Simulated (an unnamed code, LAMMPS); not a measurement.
# Molecular dynamics of Li+ triflate in gamma-butyrolactone and sulfolane and fluoroethylene carbonate at 410 K (233 atoms)

Aim: follow Li+ triflate in gamma-butyrolactone and sulfolane and fluoroethylene carbonate at 410 K (233 atoms) for a short time with forces from DFT, then look at structure and electrons in the last frame.

Calculated with the unnamed code; Kohn-Sham DFT, PBE+D3(BJ), PAW (set soft_2), plane waves.

## (1) Set-up

The cell holds 233 atoms: 45 O, 9 S, 65 C, 101 H, 11 F and 2 Li. Its edges and angles: a = 14.108 Å, b = 14.108 Å, c = 14.108 Å, α = 90.0°, β = 90.0°, γ = 90.0°. 5 gamma-butyrolactone, 7 sulfolane, 5 fluoroethylene carbonate, 2 Li+, 2 triflate placed at random, at 1.25 g/cm³; overlaps pushed apart, then 10 ps at 550 K with Joung-Cheatham ions (J. Phys. Chem. B 112, 9020 (2008)); MMFF94 bonds, angles, torsions, charges and radii (Halgren, J. Comput. Chem. 17, 490 (1996)) in harmonic and 12-6 forms; charges of ions scaled by 0.8. Snapshot after 30 ps at 410 K and fixed volume.

Before any run, some limits are plain. The network of contacts between molecules at the start is that of the classical potential that made the cell. The density was typed from a rule of thumb and may lie off the real one at this temperature. Only the Γ point is sampled, in a cell whose shortest periodic width is 14 Å.

## (2) Making the structure

A classical potential supplies the starting structure, since it reaches far longer times than DFT.

This step: classical MD, Joung-Cheatham ions (J. Phys. Chem. B 112, 9020 (2008)); MMFF94 bonds, angles, torsions, charges and radii (Halgren, J. Comput. Chem. 17, 490 (1996)) in harmonic and 12-6 forms; charges of ions scaled by 0.8 (LAMMPS 22 Jul 2025 - Update 4).

Input file in.lmp:

```
# Li+ triflate in gamma-butyrolactone and sulfolane and fluoroethylene carbonate
units real
atom_style full
boundary p p p
bond_style harmonic
angle_style harmonic
dihedral_style opls
improper_style harmonic
special_bonds lj 0 0 0.5 coul 0 0 0.75
read_data data.lmp
neigh_modify delay 0 every 1 check yes one 4000
comm_modify cutoff 12.0
timestep 0.5
thermo_style custom step time temp pe press density
thermo_modify norm yes
# push overlapping molecules apart
pair_style soft 2.6
pair_coeff * * 0.0
variable a equal ramp(1,60)
fix ad all adapt 1 pair soft a * * v_a
velocity all create 550 48921 mom yes dist gaussian
fix lim all nve/limit 0.03
fix lan all langevin 550 550 50 48922 zero yes
thermo 1000
run 3000 post no
unfix ad
pair_style lj/cut/coul/long 9.0
pair_modify mix arithmetic tail yes
pair_coeff 1 1 0.0763 3.0960   # O
pair_coeff 2 2 0.2681 3.4180   # S
pair_coeff 3 3 0.0678 3.3680   # C
pair_coeff 4 4 0.0216 2.5400   # H
pair_coeff 5 5 0.0763 2.9870   # O
pair_coeff 6 6 0.0678 3.4070   # C
# [... 21 lines left out ...]
compute msd all msd com yes
thermo 7500
fix md all nvt temp 410 410 100
run 30000 post no
print "== T410: mean square displacement over the hold $(c_msd[4]:%.2f) A^2"
unfix md
uncompute msd
write_dump all custom T410.dump id type xs ys zs modify sort id
```

Command:

```console
$ lmp -in in.lmp -log none -nocite
```

Numbers of over 12 decimals in the logs are rounded to 6 here.

Output:

```text
LAMMPS (22 Jul 2025 - Update 4)
Reading data file ...
  orthogonal box = (0 0 0) to (14.10825 14.10825 14.10825)
  233 atoms
  orthogonal box = (0 0 0) to (14.10825 14.10825 14.10825)
  229 bonds
  429 angles
  540 dihedrals
  10 impropers
   Step          Time           Temp          PotEng         Press         Density
         0   0              550            0.44301075    -793.80745      1.2500001
      1000   500            506.90282      1.6714328      18724.03       1.2500001
      2000   1000           511.3011       1.7107793      14189.733      1.2500001
      3000   1500           509.23362      1.7881945      23649.179      1.2500001
PPPM initialization ...
WARNING: System is not charge neutral, net charge = -0.00016
  G vector (1/distance) = 0.29188423
  grid = 8 8 8
  estimated relative force accuracy = 4.444844e-05
[... 15 lines left out ...]
      2000   1000           522.9858      -0.37853344    -5119.3226      1.2500001
   Step          Time           Temp          PotEng         Press         Density
      2000   1000           522.9858      -0.37853344    -5119.3226      1.2500001
[... 5 lines left out ...]
   Step          Time           Temp          PotEng         Press         Density
[... 4 lines left out ...]
   Step          Time           Temp          PotEng         Press         Density
[... 2 lines left out ...]
     30000   29000          429.60785     -0.85535164     612.76256      1.2500001
     37500   36500          428.61647     -0.71076204    -1181.7918      1.2500001
     45000   44000          396.01616     -0.68132554     6974.2371      1.2500001
     47000   46000          404.45702     -0.70505877     5751.806       1.2500001
== T410: mean square displacement over the hold 13.92 A^2
```

The input also reads data.lmp (atoms, bonds and types; not printed here).

## (3) Single point at the start

A single point comes first, to see the forces before anything moves.

Input file input.yaml:

```yaml
crystal:
  lattice:
    - [14.10825, 0.0, 0.0]
    - [0.0, 14.10825, 0.0]
    - [0.0, 0.0, 14.10825]
  atoms:
    - { symbol: O, position: [0.80763, 0.21704, 0.84996] }
    - { symbol: S, position: [0.86805, 0.29919, 0.8477] }
    - { symbol: O, position: [0.97392, 0.29707, 0.84904] }
    - { symbol: C, position: [0.83011, 0.37922, 0.75942] }
    - { symbol: C, position: [0.77734, 0.45744, 0.80669] }
    - { symbol: C, position: [0.82887, 0.46482, 0.90097] }
    - { symbol: C, position: [0.8342, 0.36673, 0.94392] }
    - { symbol: H, position: [0.89198, 0.4073, 0.71712] }
    - { symbol: H, position: [0.78326, 0.33304, 0.7057] }
    - { symbol: H, position: [0.78048, 0.52163, 0.76797] }
    - { symbol: H, position: [0.70751, 0.43631, 0.8173] }
    - { symbol: H, position: [0.91085, 0.48794, 0.8977] }
    - { symbol: H, position: [0.79221, 0.50867, 0.94494] }
    - { symbol: H, position: [0.8877, 0.35471, 0.00168] }
    - { symbol: H, position: [0.76729, 0.33528, 0.97093] }
    - { symbol: O, position: [0.0653, 0.09683, 0.42578] }
    - { symbol: S, position: [0.09948, 0.04154, 0.50598] }
    - { symbol: O, position: [0.16494, 0.96148, 0.50224] }
    - { symbol: C, position: [0.14715, 0.11699, 0.59011] }
    - { symbol: C, position: [0.09496, 0.10234, 0.68513] }
    - { symbol: C, position: [0.99565, 0.09141, 0.65143] }
    - { symbol: C, position: [0.99928, 0.01084, 0.57906] }
    - { symbol: H, position: [0.21958, 0.10081, 0.6054] }
    - { symbol: H, position: [0.1369, 0.19061, 0.56478] }
    - { symbol: H, position: [0.11538, 0.03626, 0.71936] }
    - { symbol: H, position: [0.10291, 0.15976, 0.7394] }
    - { symbol: H, position: [0.94345, 0.06985, 0.70984] }
    - { symbol: H, position: [0.97312, 0.15943, 0.61681] }
    - { symbol: H, position: [0.0046, 0.94244, 0.61858] }
    - { symbol: H, position: [0.9313, 0.0136, 0.54331] }
    - { symbol: O, position: [0.51052, 0.88132, 0.35798] }
    - { symbol: S, position: [0.54111, 0.79905, 0.41024] }
    [... 195 atom lines left out ...]
    - { symbol: C, position: [0.18133, 0.03485, 0.03799] }
    - { symbol: F, position: [0.12235, 0.11217, 0.04007] }
    - { symbol: F, position: [0.15706, 0.98386, 0.95878] }
    - { symbol: F, position: [0.27118, 0.07568, 0.03027] }
    - { symbol: Li, position: [0.0435, 0.11065, 0.26447] }
    - { symbol: Li, position: [0.71966, 0.65174, 0.33364] }
kpoints:
  mp_grid: { grid: [1, 1, 1] }
hamiltonian:
  xc: pbe
  dispersion: d3bj
scf:
  occupations: { method: fixed }
output:
  forces: true
```

Command:

```console
$ dft run input.yaml --threads 4 --pin off --max-ram 8192MiB --backend cpu --events-out ev --progress --plain --runs-dir out
```

Output:

```text
Engine: dft, aarch64-unknown-linux-gnu
Pseudopotentials: kind: paw
Pseudopotential: O, paw, valence charge 6, recommended cutoff 420 eV (normal), O.paw
Pseudopotential: S, paw, valence charge 6, recommended cutoff 420 eV (normal), S.paw
Pseudopotential: C, paw, valence charge 4, recommended cutoff 420 eV (normal), C.paw
Pseudopotential: H, paw, valence charge 1, recommended cutoff 420 eV (normal), H.paw
Pseudopotential: F, paw, valence charge 7, recommended cutoff 420 eV (normal), F.paw
Pseudopotential: Li, paw, valence charge 3, recommended cutoff 420 eV (normal), Li.paw
Functional definition: PBE
  parameter kappa = 0.804
  parameter beta = 0.066725
  exchange = pbe_x(kappa = kappa, mu = beta*pi^2/3)
  correlation = pbe_c(beta = beta)
Crystal: 233 atoms, lattice volume = 2808.144 Å³
Basis set: ecut = 420 eV, 54891 PW (Γ), exchange–correlation on 192×192×192 points (8 copies of the dense FFT grid, shifted against one another)
Bands: 617, of which v1, the nominal top of the filled ones, is band 384 counted from 1 (383 counted from 0)
Symmetry: 1 space group operations
Space group: P1 (ITA 1), of the structure as read, at distance tolerance 1.4e-4 Å
k-points: 1
Non-local potential: O, projectors of the file, l = 0: 2, l = 1: 2, l = 2: 1
Non-local potential: S, projectors of the file, l = 0: 2, l = 1: 2, l = 2: 2
Non-local potential: C, projectors of the file, l = 0: 2, l = 1: 2, l = 2: 1
Non-local potential: H, projectors of the file, l = 0: 2, l = 1: 1
Non-local potential: F, projectors of the file, l = 0: 2, l = 1: 2, l = 2: 1
Non-local potential: Li, projectors of the file, l = 0: 3, l = 1: 2, l = 2: 1
PAW form: soft (Blöchl's): semilocal exchange-correlation on the pseudo side does not see the compensation charge
PAW one-centre angular grid: O, 110 points (default); XC on 64 Gauss nodes
PAW one-centre angular grid: S, 110 points (default); XC on 64 Gauss nodes
PAW one-centre angular grid: C, 110 points (default); XC on 64 Gauss nodes
PAW one-centre angular grid: H, 110 points (default); XC on 64 Gauss nodes
PAW one-centre angular grid: F, 110 points (default); XC on 64 Gauss nodes
PAW one-centre angular grid: Li, 110 points (default); XC on 64 Gauss nodes
Initial density: superposition of atomic densities (neutral atoms: chi_scale 0, normalization atom), corrected by the library's trained network
Initial wavefunctions: pseudopotential atomic-orbital guess
Functional: x = pbe(κ = 0.804, μ = 0.219515), c = pbe(β = 0.066725)
SCF iter   1: F=—  HF=-60854.289271 eV  |F-HF|=—  |Δ(HF+E_count)|=         —  Δρ=6.72e-3  dr2=1.45e0  ethr=1.77e-3  ⟨swp⟩=5.0  Hψ=2043  notcnv=0  defer=227
preconditioner: auto → Resta (q_TF=auto, 2.198 Å⁻¹)  ε∞=2.4  [insulator: Δε(μ)=4.247 eV  Ē_g=16.037 eV  n_scr=484 (ndim 8)  ℏωp=19.0 eV  f_vac=0.309  ε∞_Penn≈2.4]
SCF iter   2: F=—  HF=-60853.934136 eV  |F-HF|=—  |Δ(HF+E_count)|=   3.55e-1  Δρ=3.74e-3  dr2=3.13e-1  ethr=1.88e-4  ⟨swp⟩=2.0  Hψ=973  notcnv=0  defer=231
SCF iter   3: F=—  HF=-60853.904234 eV  |F-HF|=—  |Δ(HF+E_count)|=   2.99e-2  Δρ=1.57e-3  dr2=9.60e-2  ethr=4.08e-5  ⟨swp⟩=2.0  Hψ=753  notcnv=0  defer=118
automatic band count: iteration 3 solves 504 bands in place of 617: the levels show a gap, and the empty bands left out lie too high to hold charge; the band table lists the bands solved (type scf.n_extra_bands for more)
SCF iter   4: F=—  HF=-60853.891219 eV  |F-HF|=—  |Δ(HF+E_count)|=   1.30e-2  Δρ=6.01e-4  dr2=1.27e-2  ethr=1.25e-5  ⟨swp⟩=3.0  Hψ=762  notcnv=0  defer=118
SCF iter   5: F=—  HF=-60853.889002 eV  |F-HF|=—  |Δ(HF+E_count)|=   2.22e-3  Δρ=3.50e-4  dr2=3.76e-3  ethr=1.65e-6  ⟨swp⟩=3.0  Hψ=883  notcnv=0  defer=118
SCF iter   6: F=—  HF=-60853.888170 eV  |F-HF|=—  |Δ(HF+E_count)|=   8.31e-4  Δρ=1.10e-4  dr2=3.84e-4  ethr=4.90e-7  ⟨swp⟩=3.0  Hψ=762  notcnv=0  defer=118
SCF iter   7: F=—  HF=-60853.888061 eV  |F-HF|=—  |Δ(HF+E_count)|=   1.10e-4  Δρ=4.77e-5  dr2=6.35e-5  ethr=5.00e-8  ⟨swp⟩=3.0  Hψ=759  notcnv=0  defer=117
SCF iter   8: F=—  HF=-60853.891613 eV  |F-HF|=—  |Δ(HF+E_count)|=   3.55e-3  Δρ=2.51e-5  dr2=1.64e-5  ethr=8.27e-9  ⟨swp⟩=3.0  Hψ=778  notcnv=0  defer=115
SCF iter   9: F=—  HF=-60853.891609 eV  |F-HF|=—  |Δ(HF+E_count)|=   3.47e-6  Δρ=7.01e-6  dr2=1.54e-6  ethr=2.13e-9  ⟨swp⟩=3.0  Hψ=759  notcnv=0  defer=116
SCF iter  10: F=—  HF=-60853.891609 eV  |F-HF|=—  |Δ(HF+E_count)|=   3.05e-7  Δρ=4.05e-6  dr2=4.28e-7  ethr=2.01e-10  ⟨swp⟩=2.0  Hψ=775  notcnv=0  defer=116
SCF iter  11: F=-60853.891609 eV  HF=-60853.891609 eV  |F-HF|=3.32e-8  |Δ(HF+E_count)|=   1.37e-7  Δρ=1.13e-6  dr2=4.25e-8  ethr=1.30e-11  ⟨swp⟩=3.0  Hψ=1865  notcnv=0
SCF 1 converged in 11 iterations: F = -60853.891609 eV  dr2 = 4.25e-8
  greatest PAW one-centre occupation: 1.000 electrons in one spin orbital (limit 2), on the Li atom at site 231 (counted from 0), in its partial waves of l = 0
SCF converged after 11 iterations
Free energy (F): -60853.891609 eV
Harris-Foulkes:  -60853.891609 eV  (|F-HF|=3.32e-8)
Internal energy: -60853.891609 eV  (E = F + TS)
E sigma→0 (E₀):  -60853.891609 eV
Fermi energy:    -0.650561 eV
--- Per-component energies (eV) ---
  E_band       = -6795.454949
  E_kinetic    = 18653.655345
  E_local      = -71052.413144  (includes V_loc(G=0)·N_el)
  E_nonlocal   = 5089.941294
  E_hartree    = 27339.780508
  E_xc         = -9132.603576
  E_vxc        = -11224.057904  (∫ρ·V_xc dr)
  E_paw        = -21297.013888  (= ΣΔE_a)
  E_vpaw       = -2942.132345  (= ΣTr[D̂ρ^β])
  E_aug_tail   = -0.005700  (compensation charges beyond the density's cutoff)
  E_ewald      = -10442.883240
  E_disp       = -12.349208  (pairwise vdW)
  E_smearing   = -0.000000  (= −TS)
  E_closure    = -0.000000  (closes the sum)
  Σ components = -60853.891609   (vs F -60853.891609, Δ=0.00e0)
--- Forces (eV/Å), atoms counted from 1 ---
  atom   1  O     -0.18334206    -1.72289130    -0.73889476
  atom   2  S      2.32567153     0.34715395     0.48653674
  atom   3  O     -1.46202121    -0.74229532    -0.52697867
  atom   4  C     -0.51702618    -1.39051337    -4.21863392
  atom   5  C      2.21644652    -0.48708118     0.71047784
  atom   6  C      3.22403113    -0.56419726    -0.32696145
  atom   7  C     -0.20167963    -0.08376634     1.93754298
  atom   8  H     -0.61325728    -0.54425580     0.62304130
  atom   9  H      1.38102777     1.36643185     1.42037569
  atom  10  H     -0.02991154     0.97280731    -0.80380798
  atom  11  H     -2.12277158    -0.36351498     0.40205077
  atom  12  H     -2.46311493    -0.18410521    -0.34396942
  atom  13  H     -1.24330801     2.18145168     2.10560056
  atom  14  H     -0.40469326     0.47873978    -0.64420160
[...]
atom 232  Li     0.08547081    -0.75323045     0.10618268
  atom 233  Li     0.37122935     0.24318250     0.16719168
  max |Σ_I F_I| component: 4.98e-5 eV/Å
```

The job ended after 48 s (4 threads of Arm Neoverse V2, shared host; peak memory 4 GiB).

Read from the output:

- free energy: -60853.8916 eV
- free energy per atom: -261.1755 eV/atom
- SCF cycles: 11
- r.m.s. force component: 1.151 eV/Å
- longest force: 5.609 eV/Å
- Fermi energy: -0.6506 eV

The r.m.s. force component of 1.2 eV/Å sets the starting point.

Neighbours are counted within 1.34 Å (H-C), 1.85 Å (C-C), 1.73 Å (C-O), 1.62 Å (C-F), 2.21 Å (C-S), 1.88 Å (O-S), 2.27 Å (O-Li).

Length of the force by element and coordination:

```
element  coordination  atoms  mean length of the force (eV/Å)  spread  least   most
      C           all     65                             2.37    1.18  0.496   5.61
      C             3     10                             2.73    1.32  0.857   5.61
      C             4     55                             2.30    1.13  0.496   5.13
      F           all     11                             1.33   0.551  0.621   2.50
      H           all    101                             1.30   0.916  0.236   5.26
     Li           all      2                            0.620   0.146  0.474  0.765
     Li             3      1                            0.765       0  0.765  0.765
     Li             4      1                            0.474       0  0.474  0.474
      O           all     45                             1.59   0.700  0.465   3.41
      O             1     23                             1.62   0.707  0.719   3.41
      O             2     22                             1.56   0.693  0.465   2.88
      S           all      9                             2.41   0.720   1.28   3.62
```

[end of part 1 of 3]

[Logs are printed without paths, hosts, clocks, repeated set-up lines and the standing remarks that a program may print on its own settings, such as how far it seeks lower states.]

[Hosts, paths, dates, database ids (printed as entryN), source tags and the programs' standing remarks are cut or masked in the printed files.]

[The MMFF94 radii named for the starting cell were scaled by 0.96; in molecules described by MMFF94, hydrogen bound to N, O or S took a small fixed 12-6 site in their place.]
